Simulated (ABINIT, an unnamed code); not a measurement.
# Au (Gold): electron-phonon coupling, part 5 of 6

Aim: phonons of metallic Au (Gold) and how strongly they couple to the electrons.

ABINIT 10.8.3; DFT PBE, scalar-relativistic, plane waves, PseudoDojo norm-conserving pseudopotentials.

So far, electron-phonon coupling constant: step 10 (coupling on the Fermi surface) 0.201. Also logarithmic mean frequency weighted by the coupling (K): step 10 112. The relaxed cell has a = 4.155 Å (conventional setting).

The database entry behind the starting cell differs from later determinations by our own check (0.1 to 0.3 % short, probably kX units), so it need not match the best structure at ambient conditions.

## 11. Coupling on the Fermi surface

The same sum with Gaussians of 0.14 eV shows how far λ hangs on the way of summing.

Contents of eph.abi:

```
# electron-phonon driver
optdriver 7
eph_task 1
getwfk_filepath "nscfo_WFK"
getddb_filepath "all_DDB"
getdvdb_filepath "all_DVDB"
ddb_ngqpt 4 4 4
eph_intmeth 1
eph_fsmear 0.005
eph_fsewin 0.15
symdynmat 0
dipdip 0
dipquad 0
quadquad 0
ph_ngqpt 12 12 12
ph_nqshift 1
ph_qshift 0.0 0.0 0.0
ph_intmeth 1
ph_smear 3.0 meV
ph_ndivsm 8
ph_nqpath 3
ph_qpath 
    0.0 0.0 0.0
    0.5 0.0 0.5
    0.625 0.25 0.625
prtphdos 0

# basis, mesh and filling
ecut 32.0
ngkpt 24 24 24
nshiftk 1
shiftk 0.0 0.0 0.0
istwfk *1
occopt 7
tsmear 0.01
nband 16
nstep 100
diemac 1000000.0
prtebands 0
prtgsr 0

# cell and atoms
acell 5.552466085 5.552466085 5.552466085
rprim 
    0.0 0.7071067812 0.7071067812
    0.7071067812 0.0 0.7071067812
    0.7071067812 0.7071067812 0.0
ntypat 1
znucl 79
natom 1
typat 1
xred 
    0.0 0.0 0.0
pp_dirpath "./pseudo"
pseudos "Au.upf"
```

Launch:

```sh
OMP_NUM_THREADS=1 mpirun -n 8 abinit eph.abi > eph.log
```

eph.abo, the main output file:

```text
[banners, grids, parts of the stress and lines that vanish by symmetry left out]
- input  file    -> eph.abi
- output file    -> eph.abo
- root for input  files -> ephi
- root for output files -> epho

 Symmetries : space group Fm -3 m (#225); Bravais cF (face-center cubic)
================================================================================
 Values of the parameters that define the memory need of the present run
     intxc =       0    ionmov =       0      iscf =       7    lmnmax =       7
     lnmax =       7     mgfft =      30  mpssoang =       4    mqgrid =    3001
     natom =       1  nloc_mem =       1    nspden =       1   nspinor =       1
    nsppol =       1      nsym =      48    n1xccc =    2501    ntypat =       1
    occopt =       7   xclevel =       2
-    mband =          16        mffmem =           1         mkmem =          52
       mpw =        1063          nfft =       27000          nkpt =         413
================================================================================
================================================================================

--------------------------------------------------------------------------------
------------- Echo of variables that govern the present computation ------------
--------------------------------------------------------------------------------
-
- outvars: echo of selected default values
-   iomode0 =  0 , fftalg0 =312 , wfoptalg0 =  0
-
- outvars: echo of global parameters not present in the input file
-  max_nthreads =    1
-
 -outvars: echo values of preprocessed input variables --------
            acell      5.5524660850E+00  5.5524660850E+00  5.5524660850E+00 Bohr
              amu      1.96966540E+02
        ddb_ngqpt        4    4    4
           dipdip           0
          dipquad           0
             ecut      3.20000000E+01 Hartree
       eph_fsewin      1.50000000E-01 Hartree
       eph_fsmear      5.00000000E-03 Hartree
      eph_intmeth           1
-          fftalg         312
           istwfk        1    0    0    0    0    0    0    0    0    0
                         0    0    1    0    0    0    0    0    0    0
                         0    0    0    0    0    0    0    0    0    0
                         0    0    0    0    0    0    0    0    0    0
                         0    0    0    0    0    0    0    0    0    0
                       outvar_i_n : Printing only first  50 k-points.
              ixc     -101130
              kpt      0.00000000E+00  0.00000000E+00  0.00000000E+00
                       4.16666667E-02  0.00000000E+00  0.00000000E+00
                       8.33333333E-02  0.00000000E+00  0.00000000E+00
                       1.25000000E-01  0.00000000E+00  0.00000000E+00
                       [...]
                       outvar_i_n : Printing only first  50 k-points.
         kptrlatt       24    0    0      0   24    0      0    0   24
          kptrlen      1.33259186E+02
P           mkmem          52
            natom           1
            nband          16
            ngfft          30      30      30
             nkpt         413
            nstep         100
             nsym          48
           ntypat           1
              occ      2.000000  2.000000  2.000000  2.000000  2.000000  2.000000
                       2.000000  2.000000  2.000000  1.000000  0.000000  0.000000
                       0.000000  0.000000  0.000000  0.000000
                       2.000000  2.000000  2.000000  2.000000  2.000000  2.000000
                       [...]
                       prtocc : prtvol=0, do not print more k-points.
           occopt           7
        optdriver           7
       ph_intmeth        1
        ph_ndivsm           8
         ph_ngqpt       12   12   12
        ph_nqpath           3
         ph_smear      1.10247967E-04 Hartree
        prtebands           0
           prtgsr           0
         prtphdos           0
         quadquad           0
            rprim      0.0000000000E+00  7.0710678120E-01  7.0710678120E-01
                       7.0710678120E-01  0.0000000000E+00  7.0710678120E-01
                       7.0710678120E-01  7.0710678120E-01  0.0000000000E+00
          spgroup         225
        symdynmat        0
           symrel      1  0  0   0  1  0   0  0  1      -1  0  0   0 -1  0   0  0 -1
                       0 -1  1   0 -1  0   1 -1  0       0  1 -1   0  1  0  -1  1  0
                      -1  0  0  -1  0  1  -1  1  0       1  0  0   1  0 -1   1 -1  0
                       0  1 -1   1  0 -1   0  0 -1       0 -1  1  -1  0  1   0  0  1
                       [...]
            typat      1
              wtk        0.00007    0.00058    0.00058    0.00058    0.00058    0.00058
                         0.00058    0.00058    0.00058    0.00058    0.00058    0.00058
                         0.00029    0.00043    0.00174    0.00174    0.00174    0.00174
                         0.00174    0.00174    0.00174    0.00174    0.00174    0.00174
                       [...]
                       outvars : Printing only first  50 k-points.
            znucl       79.00000

================================================================================

 chkinp: Checking input parameters for consistency.

================================================================================
== DATASET  1 ==================================================================
-   mpi_nproc: 8, omp_nthreads: 1 (-1 if OMP is not activated)

--- !DatasetInfo
iteration_state: {dtset: 1, }
dimensions: {natom: 1, nkpt: 413, mband: 16, nsppol: 1, nspinor: 1, nspden: 1, mpw: 1063, }
cutoff_energies: {ecut:  32.0, pawecutdg:  -1.0, }
electrons: {nelect:   1.90000000E+01, charge:   0.00000000E+00, occopt:   7.00000000E+00, tsmear:   1.00000000E-02, }
meta: {optdriver: 7, eph_task: 1, }
...

 mkfilename: getwfk from: nscfo_WFK

 mkfilename: getddb from: all_DDB

 mkfilename: getdvdb from: all_DVDB

- Reading GS states from WFK file: nscfo_WFK
- Reading DDB from file: all_DDB
- Reading DVDB from file: all_DVDB

  ==== Info on the Cryst% object ====
 Real(R)+Recip(G) space primitive vectors, cartesian coordinates (Bohr,Bohr^-1):
 R(1)=  0.0000000  3.9261864  3.9261864  G(1)= -0.1273500  0.1273500  0.1273500
 R(2)=  3.9261864  0.0000000  3.9261864  G(2)=  0.1273500 -0.1273500  0.1273500
 R(3)=  3.9261864  3.9261864  0.0000000  G(3)=  0.1273500  0.1273500 -0.1273500
 Unit cell volume ucvol=  1.2104385E+02 bohr^3
 Angles (23,13,12)=  6.00000000E+01  6.00000000E+01  6.00000000E+01 degrees
 Time-reversal symmetry is present
 Reduced atomic positions [iatom, xred, symbol]:
    1)    0.0000000  0.0000000  0.0000000  Au

 DDB file with 8 blocks has been read.
- Cannot find dielectric tensor and Born effective charges in DDB file: all_DDB
 Values initialized with zeros.
- Cannot find quadrupole tensor in DDB file: all_DDB
 Values initialized with zeros.
       Homogeneous q point set in the B.Z.
 Grid q points  :       64
  1)   0.00000000E+00  0.00000000E+00  0.00000000E+00
  2)   2.50000000E-01  0.00000000E+00  0.00000000E+00
  3)   5.00000000E-01  0.00000000E+00  0.00000000E+00
  4)  -2.50000000E-01  0.00000000E+00  0.00000000E+00
  5)   0.00000000E+00  2.50000000E-01  0.00000000E+00
  6)   2.50000000E-01  2.50000000E-01  0.00000000E+00
  7)   5.00000000E-01  2.50000000E-01  0.00000000E+00
  8)  -2.50000000E-01  2.50000000E-01  0.00000000E+00
  9)   0.00000000E+00  5.00000000E-01  0.00000000E+00
 10)   2.50000000E-01  5.00000000E-01  0.00000000E+00
 11)   5.00000000E-01  5.00000000E-01  0.00000000E+00
 12)  -2.50000000E-01  5.00000000E-01  0.00000000E+00
 13)   0.00000000E+00 -2.50000000E-01  0.00000000E+00
 14)   2.50000000E-01 -2.50000000E-01  0.00000000E+00
[...]
58)   2.50000000E-01  5.00000000E-01 -2.50000000E-01
 59)   5.00000000E-01  5.00000000E-01 -2.50000000E-01
 60)  -2.50000000E-01  5.00000000E-01 -2.50000000E-01
 61)   0.00000000E+00 -2.50000000E-01 -2.50000000E-01
 62)   2.50000000E-01 -2.50000000E-01 -2.50000000E-01
 63)   5.00000000E-01 -2.50000000E-01 -2.50000000E-01
 64)  -2.50000000E-01 -2.50000000E-01 -2.50000000E-01

 The interatomic forces have been obtained

--- Pseudopotential description ------------------------------------------------
- pspini: atom type   1  psp file is ./pseudo/Au.upf

   6.12448423E+02                                ecore*ucvol(ha*bohr**3)
--------------------------------------------------------------------------------

 Linear tetrahedron method.
 Mesh step:  10.0 (meV) with npts: 14649
 From emin: ***** to emax:  43.8 (eV)
 Number of k-points in the IBZ: 413
 Fermi level:   1.20855999E+01 (eV)
 Total electron DOS at Fermi level in states/eV:   2.94037920E-01
 Total number of electrons at eF:   19.0

- Writing electron DOS to file: epho_EDOS

 ==== Fermi surface info ====
 FS integration done with gaussian method and broadening:  0.1 (meV)
 Total number of k-points in the full mesh: 13824
 For spin: 1
    Number of BZ k-points close to the Fermi surface: 13824 [100.0 %]
    Maximum number of bands crossing the Fermi level: 5
    min band: 7
    Max band: 11

 q-point =    0.000000E+00    0.000000E+00    0.000000E+00
 Mode number    Frequency (Ha)  Linewidth (Ha)  Lambda(q,n)
    1        0.000000E+00    0.000000E+00    0.000000E+00
    2        0.000000E+00    0.000000E+00    0.000000E+00
    3        0.000000E+00    0.000000E+00    0.000000E+00

 q-point =    2.500000E-01    0.000000E+00    0.000000E+00
 Mode number    Frequency (Ha)  Linewidth (Ha)  Lambda(q,n)
    1        1.529249E-04    3.647391E-08    6.204721E-02
    2        1.529249E-04    3.647396E-08    6.204729E-02
    3        4.289394E-04    2.004054E-07    4.333251E-02

 q-point =    5.000000E-01    0.000000E+00    0.000000E+00
 Mode number    Frequency (Ha)  Linewidth (Ha)  Lambda(q,n)
    1        2.449938E-04    8.848672E-08    5.864948E-02
    2        2.449938E-04    8.848672E-08    5.864948E-02
    3        6.315214E-04    6.654929E-07    6.638399E-02

 q-point =    2.500000E-01    2.500000E-01    0.000000E+00
 Mode number    Frequency (Ha)  Linewidth (Ha)  Lambda(q,n)
    1        2.227634E-04    6.299389E-08    5.050180E-02
    2        2.227634E-04    6.299389E-08    5.050179E-02
    3        4.514058E-04    2.349159E-07    4.586426E-02

 q-point =    5.000000E-01    2.500000E-01    0.000000E+00
 Mode number    Frequency (Ha)  Linewidth (Ha)  Lambda(q,n)
    1        2.861380E-04    1.424503E-07    6.921632E-02
[...]
q-point =   -2.500000E-01    2.500000E-01    0.000000E+00
 Mode number    Frequency (Ha)  Linewidth (Ha)  Lambda(q,n)
[...]
3        5.250965E-04    4.722355E-07    6.813598E-02

 q-point =    5.000000E-01    5.000000E-01    0.000000E+00
 Mode number    Frequency (Ha)  Linewidth (Ha)  Lambda(q,n)
    1        3.488843E-04    1.097829E-07    3.588129E-02
    2        3.488843E-04    1.097829E-07    3.588129E-02
    3        6.098435E-04    1.945224E-08    2.080794E-03

 q-point =   -2.500000E-01    5.000000E-01    2.500000E-01
 Mode number    Frequency (Ha)  Linewidth (Ha)  Lambda(q,n)
    1        3.312739E-04    1.108908E-07    4.019917E-02
    2        4.742328E-04    1.351457E-07    2.390646E-02
    3        4.742328E-04    1.351450E-07    2.390634E-02

 lambda=   0.1845

== END DATASET(S) ==============================================================
================================================================================

 -outvars: echo values of variables after computation
            acell      5.5524660850E+00  5.5524660850E+00  5.5524660850E+00 Bohr
           etotal      0.0000000000E+00
            fcart      0.0000000000E+00  0.0000000000E+00  0.0000000000E+00
           strten      0.0000000000E+00  0.0000000000E+00  0.0000000000E+00
================================================================================
```

This step gave:

```
electron-phonon coupling constant                   : 0.1845
logarithmic mean frequency weighted by the coupling : 102.2 K
```

Couplings of single modes at the solved wavevectors; frequencies and widths converted from Hartree. Mode couplings:

```tsv
q (fractions)	mode	frequency (cm⁻¹)	lambda	linewidth (GHz)
0.25 0 0	1	33.6	0.062	0.24
0.25 0 0	2	33.6	0.062	0.24
0.25 0 0	3	94.1	0.0433	1.32
0.5 0 0	1	53.8	0.0586	0.58
0.5 0 0	2	53.8	0.0586	0.58
0.5 0 0	3	138.6	0.0664	4.38
0.25 0.25 0	1	48.9	0.0505	0.41
0.25 0.25 0	2	48.9	0.0505	0.41
0.25 0.25 0	3	99.1	0.0459	1.55
0.5 0.25 0	1	62.8	0.0692	0.94
0.5 0.25 0	2	75.7	0.1483	2.92
0.5 0.25 0	3	123.4	0.018	0.94
-0.25 0.25 0	1	49.2	0.0353	0.29
-0.25 0.25 0	2	76.9	0.1008	2.05
-0.25 0.25 0	3	115.2	0.0681	3.11
0.5 0.5 0	1	76.6	0.0359	0.72
0.5 0.5 0	2	76.6	0.0359	0.72
0.5 0.5 0	3	133.8	0.0021	0.13
-0.25 0.5 0.25	1	72.7	0.0402	0.73
-0.25 0.5 0.25	2	104.1	0.0239	0.89
-0.25 0.5 0.25	3	104.1	0.0239	0.89
```

ω_log is not in the output file: it is worked out here from the mode couplings with the weights of the stars. The run also writes an interpolated α²F; it is smeared by 3 meV, which distorts soft spectra, and is not used here.

λ sums to 0.18 on the q mesh, where the acoustic modes at Γ count as zero, against 0.20 by tetrahedra; the strongest single coupling, 0.15, is that of mode 2 at q = (0.5 0.25 0).

## 12. Coupling on the Fermi surface

The same sum with Gaussians of 0.27 eV shows how far λ hangs on the way of summing.

Edit eph.abi of step 11 so:

```diff
@@ -8,3 +8,3 @@
 eph_intmeth 1
-eph_fsmear 0.005
+eph_fsmear 0.01
 eph_fsewin 0.15
```

eph.abo, the main output file:

```text
[banners, grids, parts of the stress and lines that vanish by symmetry left out]
- input  file    -> eph.abi
- output file    -> eph.abo
- root for input  files -> ephi
[...]
Symmetries : space group Fm -3 m (#225); Bravais cF (face-center cubic)
[...]
mpw =        1063          nfft =       27000          nkpt =         413
[...]
== DATASET  1 ==================================================================
[...]
cutoff_energies: {ecut:  32.0, pawecutdg:  -1.0, }
[...]
Total number of k-points in the full mesh: 13824
[...]
lambda=   0.1982
[...]
fcart      0.0000000000E+00  0.0000000000E+00  0.0000000000E+00
           strten      0.0000000000E+00  0.0000000000E+00  0.0000000000E+00
================================================================================

[key lines of the parts left out:]
Fermi level:   1.20855999E+01 (eV)
```

Read from the output:

- electron-phonon coupling constant: 0.1982
- logarithmic mean frequency weighted by the coupling: 102.4 K

Couplings of single modes at the solved wavevectors; frequencies and widths converted from Hartree. Mode couplings:

```tsv
q (fractions)	mode	frequency (cm⁻¹)	lambda	linewidth (GHz)
0.25 0 0	1	33.6	0.0679	0.26
0.25 0 0	2	33.6	0.0679	0.26
0.25 0 0	3	94.1	0.0492	1.5
0.5 0 0	1	53.8	0.0395	0.39
0.5 0 0	2	53.8	0.0395	0.39
0.5 0 0	3	138.6	0.0388	2.56
0.25 0.25 0	1	48.9	0.0496	0.41
0.25 0.25 0	2	48.9	0.0496	0.41
0.25 0.25 0	3	99.1	0.0473	1.59
0.5 0.25 0	1	62.8	0.085	1.15
0.5 0.25 0	2	75.7	0.1163	2.29
0.5 0.25 0	3	123.4	0.0261	1.36
-0.25 0.25 0	1	49.2	0.0488	0.41
-0.25 0.25 0	2	76.9	0.1005	2.04
-0.25 0.25 0	3	115.2	0.0515	2.35
0.5 0.5 0	1	76.6	0.0398	0.8
0.5 0.5 0	2	76.6	0.0398	0.8
0.5 0.5 0	3	133.8	0.0333	2.05
-0.25 0.5 0.25	1	72.7	0.1499	2.72
-0.25 0.5 0.25	2	104.1	0.0626	2.33
-0.25 0.5 0.25	3	104.1	0.0626	2.33
```

ω_log is not in the output file: it is worked out here from the mode couplings with the weights of the stars. The run also writes an interpolated α²F; it is smeared by 3 meV, which distorts soft spectra, and is not used here.

λ sums to 0.20 on the q mesh, where the acoustic modes at Γ count as zero, against 0.20 by tetrahedra; the strongest single coupling, 0.15, is that of mode 1 at q = (-0.25 0.5 0.25).

## 13. The ways of summing compared

On a dense enough mesh, tetrahedra and narrow Gaussians give the same coupling.

λ by way of summing:

```tsv
Fermi-surface sums	lambda (q mesh)	ω_log (K)
tetrahedra	0.2006	112.3
Gaussian 0.005 Ha	0.1845	102.2
Gaussian 0.01 Ha	0.1982	102.4
```

An estimate of Tc was made after this but is left out, as negligible.

On the q mesh λ spans 0.18 to 0.20, so the totals agree within 9 %; the q mesh is not tested by this.

(Part 5 of 6 ends here.)

[Host names and launcher messages were left out of these logs when they were recorded.]

[Logs are printed without paths, hosts, clocks, repeated set-up lines and the standing remarks that a program may print on its own settings, such as how far it seeks lower states.]

[Hosts, paths, dates, database ids (printed as entryN), source tags and the programs' standing remarks are cut or masked in the printed files.]
